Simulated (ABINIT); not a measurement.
## CaO2 (I4/mmm): G0W0 with ABINIT, start to end

How does a plane-wave GW calculation on CaO2 (I4/mmm) run from the first input to the gap?

Calculated with ABINIT 10.8.3; PBEsol and many-body steps on it, plane waves.

**1. Starting point**

It takes space group I4/mmm (No. 139, tetragonal). The conventional cell has a = 3.280 Å, b = 3.280 Å, c = 6.715 Å, α = 90.00°, β = 90.00°, γ = 90.00°. Ca has 10 O at 2.44 to 2.61 Å nearest. Nearest to O lie 1 O at 1.50 Å and 5 Ca at 2.44 to 2.61 Å. Farther neighbours and most contacts between anions are not listed.

The cell and positions are those that the Materials Project relaxed with its own functionals (PBE, PBE+U or r2SCAN), kept fixed.

**2. Ground state**

This step: ABINIT 10.8.3; DFT, PBEsol, plane waves, norm-conserving pseudopotentials.

The ground-state density comes first.

File run.abi:

```
acell 3*1.0 Angstrom
rprim 
  -1.640122151100 1.640122151100 3.357568460000
  1.640122151100 -1.640122151100 3.357568460000
  1.640122151100 1.640122151100 -3.357568460000
ntypat 2
znucl 20 8
natom 3
typat 1 2 2
xred 
  0.500000000000 0.500000000000 0.000000000000
  0.887950980000 0.887950980000 0.000000000000
  0.112049020000 0.112049020000 0.000000000000
pp_dirpath "pseudos"
pseudos "Ca.upf, O.upf"
ecut 36
ngkpt 8 8 8
nshiftk 1
shiftk 0 0 0
kptopt 1
chksymbreak 0
nband 16
occopt 1
tolvrs 1e-10
nstep 60
prtwf 0
optforces 0
optstress 0
indata_prefix "in"
outdata_prefix "out"
tmpdata_prefix "tmp"
```

On the command line:

```bash
$ OMP_NUM_THREADS=1 mpirun -n 8 abinit run.abi > log
```

Numbers of over 12 decimals in the logs are rounded to 6 here.

The program printed:

```text
.Version 10.8.3 of ABINIT. v10.8.2 released Aug 2026.

 Symmetries : space group I4/m m m (#139); Bravais tI (body-center tetrag.)
================================================================================
 Values of the parameters that define the memory need of the present run
     intxc =       0    ionmov =       0      iscf =       7    lmnmax =       6
     lnmax =       6     mgfft =      45  mpssoang =       3    mqgrid =    3001
     natom =       3  nloc_mem =       1    nspden =       1   nspinor =       1
    nsppol =       1      nsym =      16    n1xccc =    2501    ntypat =       2
    occopt =       1   xclevel =       2
-    mband =          16        mffmem =           1         mkmem =           8
       mpw =        2540          nfft =       91125          nkpt =          59
================================================================================
  Rough estimation (10% accuracy) of disk space for files :
================================================================================

--------------------------------------------------------------------------------
------------- Echo of variables that govern the present computation ------------
--------------------------------------------------------------------------------
 -outvars: echo values of preprocessed input variables --------
            acell      1.8897261259E+00  1.8897261259E+00  1.8897261259E+00 Bohr

      chksymbreak           0
             ecut      3.60000000E+01 Hartree
-          fftalg         312

              ixc     -116133
              kpt      0.00000000E+00  0.00000000E+00  0.00000000E+00
                       1.25000000E-01  0.00000000E+00  0.00000000E+00
                       2.50000000E-01  0.00000000E+00  0.00000000E+00
                       3.75000000E-01  0.00000000E+00  0.00000000E+00
                       5.00000000E-01  0.00000000E+00  0.00000000E+00
                       1.25000000E-01  1.25000000E-01  0.00000000E+00
                       2.50000000E-01  1.25000000E-01  0.00000000E+00
                       3.75000000E-01  1.25000000E-01  0.00000000E+00
                       5.00000000E-01  1.25000000E-01  0.00000000E+00
   [... 39 further rows ...]
                       5.00000000E-01  5.00000000E-01  2.50000000E-01
                      -3.75000000E-01  5.00000000E-01  2.50000000E-01
                       outvar_i_n : Printing only first  50 k-points.
         kptrlatt        8    0    0      0    8    0      0    0    8
          kptrlen      4.95901069E+01
P           mkmem           8
            natom           3
            nband          16
            ngfft          45      45      45
             nkpt          59
            nstep          60
             nsym          16
           ntypat           2
              occ      2.000000  2.000000  2.000000  2.000000  2.000000  2.000000
                       2.000000  2.000000  2.000000  2.000000  2.000000  0.000000
                       0.000000  0.000000  0.000000  0.000000
        optforces           0
        optstress           0
            prtwf           0
            rprim     -1.6401221511E+00  1.6401221511E+00  3.3575684600E+00
[...]
spgroup         139

           tolvrs      1.00000000E-10

             xred      5.0000000000E-01  5.0000000000E-01 -2.2178622564E-17
[...]
znucl       20.00000    8.00000

================================================================================

 chkinp: Checking input parameters for consistency.

================================================================================
== DATASET  1 ==================================================================
-   mpi_nproc: 8, omp_nthreads: 1 (-1 if OMP is not activated)

--- !DatasetInfo
iteration_state: {dtset: 1, }
dimensions: {natom: 3, nkpt: 59, mband: 16, nsppol: 1, nspinor: 1, nspden: 1, mpw: 2540, }
cutoff_energies: {ecut:  36.0, pawecutdg:  -1.0, }
electrons: {nelect:   2.20000000E+01, charge:   0.00000000E+00, occopt:   1.00000000E+00, tsmear:   1.00000000E-02, }

 Real(R)+Recip(G) space primitive vectors, cartesian coordinates (Bohr,Bohr^-1):
 R(1)= -3.0993817  3.0993817  6.3448848  G(1)=  0.0000000  0.1613225  0.0788036
 R(2)=  3.0993817 -3.0993817  6.3448848  G(2)=  0.1613225  0.0000000  0.0788036
 R(3)=  3.0993817  3.0993817 -6.3448848  G(3)=  0.1613225  0.1613225  0.0000000
 Unit cell volume ucvol=  2.4380009E+02 bohr^3
 Angles (23,13,12)=  1.32604999E+02  1.32604999E+02  6.92751587E+01 degrees

 getcut: wavevector=  0.0000  0.0000  0.0000  ngfft=  45  45  45
         ecut(hartree)=     36.000   => boxcut(ratio)=   2.11257

--- Pseudopotential description ------------------------------------------------
- Ca Generated using ONCVPSP code by D. R. Hamann
- 20.00000  10.00000  180301                  znucl, zion, pspdat
12 -116133 2 -1 1746                          pspcod,pspxc,lmax,lloc,mmax
     nproj     2     2     2
  pspatm : epsatm=   12.46101000
         --- l  ekb(1:nproj) -->
[...]
pspatm: atomic psp has been read  and splines computed

- O Generated using ONCVPSP code by D. R. Hamann
-  8.00000   6.00000  180301                  znucl, zion, pspdat
12 -116133 2 -1 936                           pspcod,pspxc,lmax,lloc,mmax
     nproj     2     2     1
  pspatm : epsatm=    6.22910120
         --- l  ekb(1:nproj) -->
[...]
2   -1.335834
 pspatm: atomic psp has been read  and splines computed

   5.48222673E+02                                ecore*ucvol(ha*bohr**3)
--------------------------------------------------------------------------------

_setup2: Arith. and geom. avg. npw (full set) are    2515.033    2515.018

================================================================================

--- !BeginCycle
iteration_state: {dtset: 1, }
solver: {iscf: 7, nstep: 60, nline: 4, wfoptalg: 0, }
tolerances: {tolvrs: 1.00E-10, }

     iter   Etot(hartree)      deltaE(h)  residm     vres2
 ETOT  1  -71.571912060407    -7.157E+01 1.334E-01 3.052E+02
 ETOT  2  -71.618391199345    -4.648E-02 3.365E-02 2.693E+02
 ETOT  3  -71.663197070828    -4.481E-02 6.020E-03 4.594E+00
 ETOT  4  -71.663747003735    -5.499E-04 4.076E-03 2.225E-01
 ETOT  5  -71.663773596229    -2.659E-05 3.663E-03 6.668E-03
 ETOT  6  -71.663774499765    -9.035E-07 2.758E-03 7.429E-05
 ETOT  7  -71.663774507231    -7.467E-09 2.722E-03 9.197E-07
 ETOT  8  -71.663774507374    -1.422E-10 1.472E-03 7.472E-08
 ETOT  9  -71.663774507388    -1.457E-11 1.443E-03 3.416E-09
 ETOT 10  -71.663774507388     2.842E-13 6.286E-04 1.678E-11

 At SCF step   10       vres2   =  1.68E-11 < tolvrs=  1.00E-10 =>converged.

--- !ResultsGS
iteration_state: {dtset: 1, }
comment   : Summary of ground state results
lattice_vectors:
- [ -3.0993817,   3.0993817,   6.3448848, ]
- [  3.0993817,  -3.0993817,   6.3448848, ]
- [  3.0993817,   3.0993817,  -6.3448848, ]
lattice_lengths: [   7.71167,    7.71167,    7.71167, ]
lattice_angles: [132.605, 132.605,  69.275, ] # degrees, (23, 13, 12)
lattice_volume:   2.4380009E+02
convergence: {deltae:  2.842E-13, res2:  1.678E-11, residm:  6.286E-04, diffor:  0.000E+00, }
etotal    :  -7.16637745E+01
entropy   :   0.00000000E+00
fermie    :   1.89947104E-01
cartesian_stress_tensor: null
pressure_GPa: null
xred      :
- [  5.0000E-01,   5.0000E-01,  -2.2179E-17, Ca]
- [  8.8795E-01,   8.8795E-01,  -3.9387E-17,  O]
- [  1.1205E-01,   1.1205E-01,  -4.9702E-18,  O]
cartesian_forces: null
force_length_stats: {min: null, max: null, mean: null, }

 Integrated electronic density in atomic spheres:
 ------------------------------------------------
 Atom  Sphere_radius  Integrated_density
[...]
2        2.00000          6.22291404
    3        2.00000          6.22291404
================================================================================

 ----iterations are completed or convergence reached----

 Mean square residual over all n,k,spin=   10.501E-06; max=  62.857E-05
 reduced coordinates (array xred) for    3 atoms
       0.500000000000      0.500000000000     -0.000000000000
       0.887950980000      0.887950980000     -0.000000000000
       0.112049020000      0.112049020000     -0.000000000000
 rms dE/dt=  0.0000E+00; max dE/dt=  0.0000E+00; dE/dt below (all hartree)
    1       0.000000000000      0.000000000000      0.000000000000
    2       0.000000000000      0.000000000000      0.000000000000
    3       0.000000000000      0.000000000000      0.000000000000

 cartesian coordinates (angstrom) at end:
    1     -0.000000    -0.000000     3.357568
    2     -0.000000     0.000000     5.962712
    3     -0.000000    -0.000000     0.752425
 length scales=  1.889726125908  1.889726125908  1.889726125908 bohr
              =  1.000000000000  1.000000000000  1.000000000000 angstroms
 prteigrs : about to open file out_EIG
 Fermi (or HOMO) energy (hartree) =   0.18995   Average Vxc (hartree)=  -0.40185
 Eigenvalues (hartree) for nkpt=  59  k points:
 kpt#   1, nband= 16, wtk=  0.00195, kpt=  0.0000  0.0000  0.0000 (reduced coord)
  -1.23725   -0.58574   -0.53953   -0.53718   -0.53718   -0.33263   -0.05978    0.06412
   0.06412    0.14768    0.14768    0.32297    0.35176    0.39461    0.44210    0.44607
 prteigrs : prtvol=0 or 1, do not print more k-points.

--- !EnergyTerms
iteration_state     : {dtset: 1, }
comment             : Components of total free energy in Hartree
kinetic             :  3.50881343186223E+01
hartree             :  1.47700985970114E+01
xc                  : -1.55127822716820E+01
Ewald energy        : -5.29632928566142E+01
psp_core            :  2.24865658192880E+00
local_psp           : -5.35443844515324E+01
non_local_psp       : -1.75020442512186E+00
total_energy        : -7.16637745073880E+01
total_energy_eV     : -1.95007064796542E+03
band_energy         : -6.87702255311090E+00

== END DATASET(S) ==============================================================
================================================================================

 -outvars: echo values of variables after computation  --------
           etotal     -7.1663774507E+01
            nband          16
             nkpt          59
          spgroup         139
 [... the other variables as echoed above ...]

 Calculation completed.
```

Wall time 20 s (8 MPI ranks of Arm Neoverse V1, shared host); peak memory 0.71 GiB.

Numbers from this step:

```
total energy               : -1950.0706 eV
gap                        : 2.769 eV
k of the valence top       : -0.375, 0.375, 0.375
k of the conduction bottom : -0.375, -0.375, 0.375
least direct gap           : 2.930 eV
```

The gap is indirect, with the least direct gap 0.16 eV higher.

[end of part 1 of 3]

[Paths, hosts, dates, memory and timing lines, banners, echoed tables and standing remarks are left out of the program output.]

[Logs are printed without paths, hosts, clocks, repeated set-up lines and the standing remarks that a program may print on its own settings, such as how far it seeks lower states.]

[Runs of the session that timed out or met a known fault of the program may be left out.]

[Hosts, paths, dates, database ids (printed as entryN), source tags and the programs' standing remarks are cut or masked in the printed files.]

[G0W0 gaps are taken among the corrected bands and points alone; a level outside them can change the order at an edge.]

[Where the unnamed code stands beside ABINIT at settings called matched, ABINIT's density can come from a denser mesh and the files from another edition; pairs whose starting gaps differed by over 0.03 eV were left out, so agreement reads better than it is.]
